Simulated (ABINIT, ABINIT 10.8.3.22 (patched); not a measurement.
**How the form of the self-energy moves the gap of InP (F-43m)**

How much does the gap of InP (F-43m) depend on the approximation to the self-energy?

Main program and level: ABINIT 10.8.3.22 (patched build); LDA and many-body steps on it, plane waves.

The database entry behind the starting cell differs from later determinations by our own check (0.1 to 0.3 % short, probably kX units), so it need not match the best structure at ambient conditions.

### Step 1. The structure

The structure is cubic, space group F-43m (No. 216). The conventional cell has a = 5.861 Å, b = 5.861 Å, c = 5.861 Å, α = 90.00°, β = 90.00°, γ = 90.00°. Nearest to In lie 4 P at 2.54 Å. Nearest to P lie 4 In at 2.54 Å. Farther neighbours are not listed.

The cell and positions come from the Crystallography Open Database and are kept as given unless a step says otherwise.

### Step 2. Empty states on the mesh, 4×4×4 mesh, 51 bands

This step: ABINIT 10.8.3.22 (patched build); DFT, LDA, plane waves, norm-conserving pseudopotentials.

The sums over transitions need many empty states on a uniform mesh; this step solves for them.

run.abi

```
acell 3*1.0 Angstrom
rprim 
  -0.000000000000 2.930500000000 2.930500000000
  2.930500000000 -0.000000000000 2.930500000000
  2.930500000000 2.930500000000 -0.000000000000
ntypat 2
znucl 49 15
natom 2
typat 1 2
xred 
  0.000000000000 0.000000000000 0.000000000000
  0.250000000000 0.250000000000 0.250000000000
pp_dirpath "pseudos"
pseudos "In.upf, P.upf"
ecut 31
ngkpt 4 4 4
nshiftk 1
shiftk 0 0 0
kptopt 1
chksymbreak 0
iscf -2
irdden 1
istwfk *1
nband 51
nbdbuf 4
tolwfr 1e-09
nstep 60
prtvol 0
indata_prefix "in"
outdata_prefix "out"
tmpdata_prefix "tmp"
```

Command:

```sh
abinit run.abi > log
```

Numbers of over 12 decimals in the logs are rounded to 6 here.

The program printed:

```text
.Version 10.8.3.22 of ABINIT. v10.8.2 released Aug 2026.

 Symmetries : space group F-4 3 m (#216); Bravais cF (face-center cubic)
[... echo of the input left out ...]
== DATASET  1 ==================================================================
-   mpi_nproc: 1, omp_nthreads: -1 (-1 if OMP is not activated)

--- !DatasetInfo
iteration_state: {dtset: 1, }
dimensions: {natom: 2, nkpt: 8, mband: 51, nsppol: 1, nspinor: 1, nspden: 1, mpw: 2826, }
cutoff_energies: {ecut:  31.0, pawecutdg:  -1.0, }
[...]
1.37132    1.39591    1.39591    1.43224    1.43224    1.43224    1.45662    1.52785
   1.52785    1.52785    1.56972    1.56972    1.56972    1.58743    1.58743    1.58743
   1.63113    1.63119    1.63205
 prteigrs : prtvol=0 or 1, do not print more k-points.

== END DATASET(S) ==============================================================
================================================================================

 -outvars: echo values of variables after computation  --------
            nband          51
             nkpt           8
          spgroup         216
 [... the other variables as echoed above ...]

 Calculation completed.
```

Elapsed: 27 s, on 1 MPI rank of Arm Neoverse V1, shared host; peak memory 0.07 GiB.

This step gave:

- gap: 0.4833 eV
- k of the valence top: 0, 0, 0
- k of the conduction bottom: 0, 0, 0
- least direct gap: 0.4833 eV
- k points computed: 8
- lowest point of the top converged band, above the valence top: 38.78 eV

On this mesh the gap is 0.483 eV.

The density comes from a self-consistent run that is not shown.

### Step 3. Screening, 4×4×4 mesh, 47 bands, screening to 122.5 eV

The RPA dielectric matrix is built and inverted for each q.

This step: RPA screening on LDA, plane waves, norm-conserving pseudopotentials.

Edit run.abi of step 2 so:

```diff
@@ -20,10 +20,11 @@
 chksymbreak 0
-iscf -2
-irdden 1
 istwfk *1
-nband 51
-nbdbuf 4
-tolwfr 1e-09
-nstep 60
-prtvol 0
+occopt 1
+irdwfk 1
+optdriver 3
+nband 47
+ecuteps 4.5
+inclvkb 2
+awtr 1
+symchi 1
 indata_prefix "in"
```

Command:

```sh
abinit run.abi > log
```

The program printed:

```text
.Version 10.8.3.22 of ABINIT. v10.8.2 released Aug 2026.

 Symmetries : space group F-4 3 m (#216); Bravais cF (face-center cubic)
[... echo of the input left out ...]
== DATASET  1 ==================================================================
-   mpi_nproc: 1, omp_nthreads: -1 (-1 if OMP is not activated)

--- !DatasetInfo
iteration_state: {dtset: 1, }
dimensions: {natom: 2, nkpt: 8, mband: 47, nsppol: 1, nspinor: 1, nspden: 1, mpw: 2826, }
cutoff_energies: {ecut:  31.0, pawecutdg:  -1.0, }
electrons: {nelect:   1.80000000E+01, charge:   0.00000000E+00, occopt:   1.00000000E+00, tsmear:   1.00000000E-02, }

 SCREENING: Calculation of the susceptibility and dielectric matrices

 Based on a program developped by R.W. Godby, V. Olevano, G. Onida, and L. Reining.
 Incorporated in ABINIT by V. Olevano, G.-M. Rignanese, and M. Torrent.
.Using double precision arithmetic ; gwpc =  8

[... cell and pseudopotentials left out ...]
--------------------------------------------------------------------------------

 ==== K-mesh for the wavefunctions ====
 Number of points in the irreducible wedge :     8
[... list of points left out ...]
 Together with 24 symmetry operations and time-reversal symmetry
 yields    64 points in the full Brillouin Zone.

 ==== Q-mesh for the screening function ====
 Number of points in the irreducible wedge :     8
[... list of points left out ...]
 Together with 24 symmetry operations and time-reversal symmetry
 yields    64 points in the full Brillouin Zone.

 setmesh: FFT mesh size selected  =    27x   27x   27
          total number of points  =        19683

 vcoul_init : cutoff-mode = AUXILIARY_FUNCTION
 q-points for optical limit:   1
     1)      0.000010    0.000020    0.000030

- screening: taking advantage of time-reversal symmetry
- Maximum band index for partially occupied states nbvw = 9
- Remaining bands to be divided among processors   nbcw = 38
- Number of bands treated by each node ~38

 Number of electrons calculated from density =   18.0000; Expected =   18.0000
 average of density, n =  0.052993
 r_s =    1.6516
 omega_plasma =   22.2058 [eV]

 calculating chi0 at frequencies [eV] :
  1    0.000000E+00    0.000000E+00
  2    0.000000E+00    2.220578E+01

--------------------------------------------------------------------------------
  q-point number  1        q = ( 0.000000, 0.000000, 0.000000) [r.l.u.]
--------------------------------------------------------------------------------
[... chi0 elements left out ...]
 For q-point:  0.000010 0.000020 0.000030
  dielectric constant = 105.0358
  dielectric constant without local fields = 111.7082

  Average fulfillment of the sum rule on Im[epsilon] for q-point    1 :     50.74  [%]
[... wings left out ...]
  q-point number  2        q = ( 0.250000, 0.000000, 0.000000) [r.l.u.]
--------------------------------------------------------------------------------
[... chi0 elements left out ...]
  Average fulfillment of the sum rule on Im[epsilon] for q-point    2 :     73.04  [%]

 [... 6 further q-points ...]
```

It took 23 s on 1 MPI rank; peak memory 0.2 GiB.

Numbers from this step:

- ε∞ with local fields, on this mesh, along the program's q direction: 105.0
- the same without local fields: 111.7
- plasma frequency: 22.21 eV
- plane waves in the screening matrix: 169

Local fields lower ε∞ by 6 %. The value itself is an artefact of the mesh, where one narrow direct gap carries too much weight.

### Step 4. G0W0, Godby-Needs plasmon pole

The self-energy is evaluated for the states that the input lists, and the levels follow from it, in one-shot runs by the linearised quasiparticle equation.

This step: G0W0 on LDA, plane waves, norm-conserving pseudopotentials.

Edit run.abi of step 3 so:

```diff
@@ -23,8 +23,15 @@
 irdwfk 1
-optdriver 3
+optdriver 4
 nband 47
+gwcalctyp 0
+ecutsigx 31
+symsigma 1
+nkptgw 1
+kptgw 
+  0.0000000000 0.0000000000 0.0000000000
+bdgw 
+  7 13
 ecuteps 4.5
-inclvkb 2
-awtr 1
-symchi 1
+irdscr 1
+ppmodel 1
 indata_prefix "in"
```

Command:

```sh
abinit run.abi > log
```

The program printed:

```text
.Version 10.8.3.22 of ABINIT. v10.8.2 released Aug 2026.

 Symmetries : space group F-4 3 m (#216); Bravais cF (face-center cubic)
[... echo of the input left out ...]
== DATASET  1 ==================================================================
-   mpi_nproc: 1, omp_nthreads: -1 (-1 if OMP is not activated)

--- !DatasetInfo
iteration_state: {dtset: 1, }
dimensions: {natom: 2, nkpt: 8, mband: 47, nsppol: 1, nspinor: 1, nspden: 1, mpw: 2826, }
cutoff_energies: {ecut:  31.0, pawecutdg:  -1.0, }
electrons: {nelect:   1.80000000E+01, charge:   0.00000000E+00, occopt:   1.00000000E+00, tsmear:   1.00000000E-02, }

 SIGMA: Calculation of the GW corrections

 Based on a program developped by R.W. Godby, V. Olevano, G. Onida, and L. Reining.
 Incorporated in ABINIT by V. Olevano, G.-M. Rignanese, and M. Torrent.
.Using double precision arithmetic ; gwpc =  8

[... cell and pseudopotentials left out ...]
--------------------------------------------------------------------------------

 ==== K-mesh for the wavefunctions ====
 Number of points in the irreducible wedge :     8
[... list of points left out ...]
 Together with 24 symmetry operations and time-reversal symmetry
 yields    64 points in the full Brillouin Zone.

 ==== Q-mesh for screening function ====
 Number of points in the irreducible wedge :     8
[... list of points left out ...]
 Together with 24 symmetry operations and time-reversal symmetry
 yields    64 points in the full Brillouin Zone.

 vcoul_init : cutoff-mode = AUXILIARY_FUNCTION
 q-points for optical limit:   1
     1)      0.000010    0.000020    0.000030
 setmesh: FFT mesh size selected  =    40x   40x   40
          total number of points  =        64000

 Number of electrons calculated from density =   18.0000; Expected =   18.0000
 average of density, n =  0.052993
 r_s =    1.6516
 omega_plasma =   22.2058 [eV]

 === KS Band Gaps ===
  >>>> For spin  1
   Minimum direct gap =   0.4832 [eV], located at k-point      :   0.0000  0.0000  0.0000
   Fundamental gap    =   0.4832 [eV], Top of valence bands at :   0.0000  0.0000  0.0000
                                       Bottom of conduction at :   0.0000  0.0000  0.0000
 SIGMA fundamental parameters:
 PLASMON POLE MODEL  1
 number of plane-waves for SigmaX                 2741
 number of plane-waves for SigmaC and W            169
 number of plane-waves for wavefunctions          2741
 number of bands                                    47
 number of independent spin polarizations            1
 number of spinorial components                      1
 number of k-points in IBZ                           8
 number of q-points in IBZ                           8
 number of symmetry operations                      24
 number of k-points in BZ                           64
 number of q-points in BZ                           64
 number of frequencies for dSigma/dE                 9
 frequency step for dSigma/dE [eV]                0.25
 number of omega for Sigma on real axis              0
 max omega for Sigma on real axis  [eV]           0.00
 zcut for avoiding poles [eV]                     0.10

 EPSILON^-1 parameters (SCR file):
 dimension of the eps^-1 matrix on file            169
 dimension of the eps^-1 matrix used               169
 number of plane-waves for wavefunctions          2741
 number of bands                                    47
 number of q-points in IBZ                           8
 number of frequencies                               2
 number of real frequencies                          1
 number of imag frequencies                          1

 matrix elements of self-energy operator (all in [eV])

 Perturbative Calculation

--- !SelfEnergy_ee
iteration_state: {dtset: 1, }
kpoint     : [   0.000,    0.000,    0.000, ]
spin       : 1
KS_gap     :    0.483
QP_gap     :    0.947
Delta_QP_KS:    0.464
data: !SigmaeeData |
     Band     E0 <VxcDFT>   SigX SigC(E0)      Z dSigC/dE  Sig(E)    E-E0       E
        7   4.304 -12.469 -14.141   1.632   0.772  -0.295 -12.500  -0.031   4.273
        8   4.304 -12.469 -14.141   1.632   0.772  -0.295 -12.500  -0.031   4.273
        9   4.304 -12.469 -14.141   1.632   0.772  -0.295 -12.500  -0.031   4.273
       10   4.788 -11.577  -7.635  -3.391   0.785  -0.274 -11.144   0.433   5.220
       11   8.264 -10.509  -6.421  -3.655   0.790  -0.266 -10.167   0.342   8.607
       12   8.264 -10.509  -6.421  -3.655   0.790  -0.266 -10.167   0.342   8.607
       13   8.264 -10.509  -6.421  -3.655   0.790  -0.266 -10.167   0.342   8.607

== END DATASET(S) ==============================================================
================================================================================

 -outvars: echo values of variables after computation  --------
           etotal      0.0000000000E+00
            nband          47
             nkpt           8
          spgroup         216
 [... the other variables as echoed above ...]

 Calculation completed.
```

The job ended after 6.5 s (1 MPI rank; peak memory 0.21 GiB).

Numbers from this step:

- G0W0 gap on the points computed: 0.9470 eV
- starting gap on the mesh: 0.4833 eV
- k of the valence top: 0, 0, 0
- k of the conduction bottom: 0, 0, 0
- Z at the valence top: 0.772
- Z at the conduction bottom: 0.785
- least direct G0W0 gap on the computed points: 0.9470 eV

The gap on the mesh goes from 0.48 eV to 0.95 eV, a correction of +0.46 eV.

### Step 5. G0W0, Hybertsen-Louie plasmon pole

Edit run.abi of step 4 so:

```diff
@@ -35,3 +35,3 @@
 irdscr 1
-ppmodel 1
+ppmodel 2
 indata_prefix "in"
```

Command:

```sh
abinit run.abi > log
```

The program printed:

```text
.Version 10.8.3.22 of ABINIT. v10.8.2 released Aug 2026.

 Symmetries : space group F-4 3 m (#216); Bravais cF (face-center cubic)
[... echo of the input left out ...]
== DATASET  1 ==================================================================
-   mpi_nproc: 1, omp_nthreads: -1 (-1 if OMP is not activated)

--- !DatasetInfo
iteration_state: {dtset: 1, }
dimensions: {natom: 2, nkpt: 8, mband: 47, nsppol: 1, nspinor: 1, nspden: 1, mpw: 2826, }
cutoff_energies: {ecut:  31.0, pawecutdg:  -1.0, }
electrons: {nelect:   1.80000000E+01, charge:   0.00000000E+00, occopt:   1.00000000E+00, tsmear:   1.00000000E-02, }

 SIGMA: Calculation of the GW corrections

 Based on a program developped by R.W. Godby, V. Olevano, G. Onida, and L. Reining.
 Incorporated in ABINIT by V. Olevano, G.-M. Rignanese, and M. Torrent.
.Using double precision arithmetic ; gwpc =  8

[... cell and pseudopotentials left out ...]
--------------------------------------------------------------------------------

 ==== K-mesh for the wavefunctions ====
 Number of points in the irreducible wedge :     8
[... list of points left out ...]
 Together with 24 symmetry operations and time-reversal symmetry
 yields    64 points in the full Brillouin Zone.

 ==== Q-mesh for screening function ====
 Number of points in the irreducible wedge :     8
[... list of points left out ...]
 Together with 24 symmetry operations and time-reversal symmetry
 yields    64 points in the full Brillouin Zone.

 vcoul_init : cutoff-mode = AUXILIARY_FUNCTION
 q-points for optical limit:   1
     1)      0.000010    0.000020    0.000030
 setmesh: FFT mesh size selected  =    40x   40x   40
          total number of points  =        64000

 Number of electrons calculated from density =   18.0000; Expected =   18.0000
[...]
number of q-points in BZ                           64
 number of frequencies for dSigma/dE                 9
 frequency step for dSigma/dE [eV]                0.25
 number of omega for Sigma on real axis              0
 max omega for Sigma on real axis  [eV]           0.00
 zcut for avoiding poles [eV]                     0.10

 EPSILON^-1 parameters (SCR file):
 dimension of the eps^-1 matrix on file            169
 dimension of the eps^-1 matrix used               169
 number of plane-waves for wavefunctions          2741
 number of bands                                    47
 number of q-points in IBZ                           8
 number of frequencies                               2
 number of real frequencies                          1
 number of imag frequencies                          1

 matrix elements of self-energy operator (all in [eV])

 Perturbative Calculation

--- !SelfEnergy_ee
iteration_state: {dtset: 1, }
kpoint     : [   0.000,    0.000,    0.000, ]
spin       : 1
KS_gap     :    0.483
QP_gap     :    0.959
Delta_QP_KS:    0.476
data: !SigmaeeData |
     Band     E0 <VxcDFT>   SigX SigC(E0)      Z dSigC/dE  Sig(E)    E-E0       E
        7   4.304 -12.469 -14.141   1.352   0.825  -0.213 -12.733  -0.263   4.041
        8   4.304 -12.469 -14.141   1.352   0.825  -0.213 -12.733  -0.263   4.041
        9   4.304 -12.469 -14.141   1.352   0.825  -0.213 -12.733  -0.263   4.041
       10   4.788 -11.577  -7.635  -3.687   0.831  -0.203 -11.364   0.213   5.000
       11   8.264 -10.509  -6.421  -3.808   0.834  -0.199 -10.276   0.234   8.498
       12   8.264 -10.509  -6.421  -3.808   0.834  -0.199 -10.276   0.234   8.498
       13   8.264 -10.509  -6.421  -3.808   0.834  -0.199 -10.276   0.234   8.498

== END DATASET(S) ==============================================================
================================================================================

 -outvars: echo values of variables after computation  --------
           etotal      0.0000000000E+00
            nband          47
             nkpt           8
          spgroup         216
 [... the other variables as echoed above ...]

 Calculation completed.
```

Elapsed: 7.2 s, on 1 MPI rank; peak memory 0.21 GiB.

Numbers from this step:

| Quantity | Value |
| --- | --- |
| G0W0 gap on the points computed | 0.9590 eV |
| starting gap on the mesh | 0.4833 eV |
| k of the valence top | 0, 0, 0 |
| k of the conduction bottom | 0, 0, 0 |
| Z at the valence top | 0.825 |
| Z at the conduction bottom | 0.831 |
| least direct G0W0 gap on the computed points | 0.9590 eV |

Against G0W0 in ABINIT (4×4×4 mesh, 47 bands, screening to 122.5 eV, Godby-Needs plasmon pole), the gap moves by +0.012 eV.

### Step 6. G0W0, von der Linden-Horsch plasmon pole

Edit run.abi of step 5 so:

```diff
@@ -35,3 +35,3 @@
 irdscr 1
-ppmodel 2
+ppmodel 3
 indata_prefix "in"
```

Command:

```sh
abinit run.abi > log
```

The program printed:

```text
.Version 10.8.3.22 of ABINIT. v10.8.2 released Aug 2026.

 Symmetries : space group F-4 3 m (#216); Bravais cF (face-center cubic)
[... echo of the input left out ...]
== DATASET  1 ==================================================================
-   mpi_nproc: 1, omp_nthreads: -1 (-1 if OMP is not activated)

--- !DatasetInfo
iteration_state: {dtset: 1, }
dimensions: {natom: 2, nkpt: 8, mband: 47, nsppol: 1, nspinor: 1, nspden: 1, mpw: 2826, }
cutoff_energies: {ecut:  31.0, pawecutdg:  -1.0, }
[...]
11   8.264 -10.509  -6.421  -3.854   0.840  -0.191 -10.313   0.197   8.461
       12   8.264 -10.509  -6.421  -3.854   0.840  -0.191 -10.313   0.197   8.461
       13   8.264 -10.509  -6.421  -3.854   0.840  -0.191 -10.313   0.197   8.461

== END DATASET(S) ==============================================================
================================================================================

 -outvars: echo values of variables after computation  --------
           etotal      0.0000000000E+00
            nband          47
             nkpt           8
          spgroup         216
 [... the other variables as echoed above ...]

 Calculation completed.
```

Wall time 4.1 s (1 MPI rank); peak memory 0.21 GiB.

Numbers from this step:

```
G0W0 gap on the points computed              : 0.9190 eV
starting gap on the mesh                     : 0.4833 eV
k of the valence top                         : 0, 0, 0
k of the conduction bottom                   : 0, 0, 0
least direct G0W0 gap on the computed points : 0.9190 eV
```

Against G0W0 in ABINIT (4×4×4 mesh, 47 bands, screening to 122.5 eV, Godby-Needs plasmon pole), the gap moves by −0.028 eV.

### Step 7. G0W0, Engel-Farid plasmon pole

Edit run.abi of step 6 so:

```diff
@@ -35,3 +35,3 @@
 irdscr 1
-ppmodel 3
+ppmodel 4
 indata_prefix "in"
```

Command:

```sh
abinit run.abi > log
```

The program printed:

```text
.Version 10.8.3.22 of ABINIT. v10.8.2 released Aug 2026.

 Symmetries : space group F-4 3 m (#216); Bravais cF (face-center cubic)
[... echo of the input left out ...]
== DATASET  1 ==================================================================
-   mpi_nproc: 1, omp_nthreads: -1 (-1 if OMP is not activated)

--- !DatasetInfo
iteration_state: {dtset: 1, }
dimensions: {natom: 2, nkpt: 8, mband: 47, nsppol: 1, nspinor: 1, nspden: 1, mpw: 2826, }
cutoff_energies: {ecut:  31.0, pawecutdg:  -1.0, }
[...]
11   8.264 -10.509  -6.421  -3.711   0.799  -0.251 -10.208   0.301   8.566
       12   8.264 -10.509  -6.421  -3.711   0.799  -0.251 -10.208   0.301   8.566
       13   8.264 -10.509  -6.421  -3.711   0.799  -0.251 -10.208   0.301   8.566

== END DATASET(S) ==============================================================
================================================================================

 -outvars: echo values of variables after computation  --------
           etotal      0.0000000000E+00
            nband          47
             nkpt           8
          spgroup         216
 [... the other variables as echoed above ...]

 Calculation completed.
```

It took 4 s on 1 MPI rank; peak memory 0.21 GiB.

Numbers from this step:

```
G0W0 gap on the points computed              : 0.8790 eV
starting gap on the mesh                     : 0.4833 eV
k of the valence top                         : 0, 0, 0
k of the conduction bottom                   : 0, 0, 0
least direct G0W0 gap on the computed points : 0.8790 eV
```

Against G0W0 in ABINIT (4×4×4 mesh, 47 bands, screening to 122.5 eV, Godby-Needs plasmon pole), the gap moves by −0.068 eV.

[end of part 1 of 2]

[Paths, hosts, dates, memory and timing lines, banners, echoed tables and standing remarks are left out of the program output.]

[Logs are printed without paths, hosts, clocks, repeated set-up lines and the standing remarks that a program may print on its own settings, such as how far it seeks lower states.]

[Runs of the session that timed out or met a known fault of the program may be left out.]

[Hosts, paths, dates, database ids (printed as entryN), source tags and the programs' standing remarks are cut or masked in the printed files.]

[G0W0 gaps are taken among the corrected bands and points alone; a level outside them can change the order at an edge.]

[Where the unnamed code stands beside ABINIT at settings called matched, ABINIT's density can come from a denser mesh and the files from another edition; pairs whose starting gaps differed by over 0.03 eV were left out, so agreement reads better than it is.]
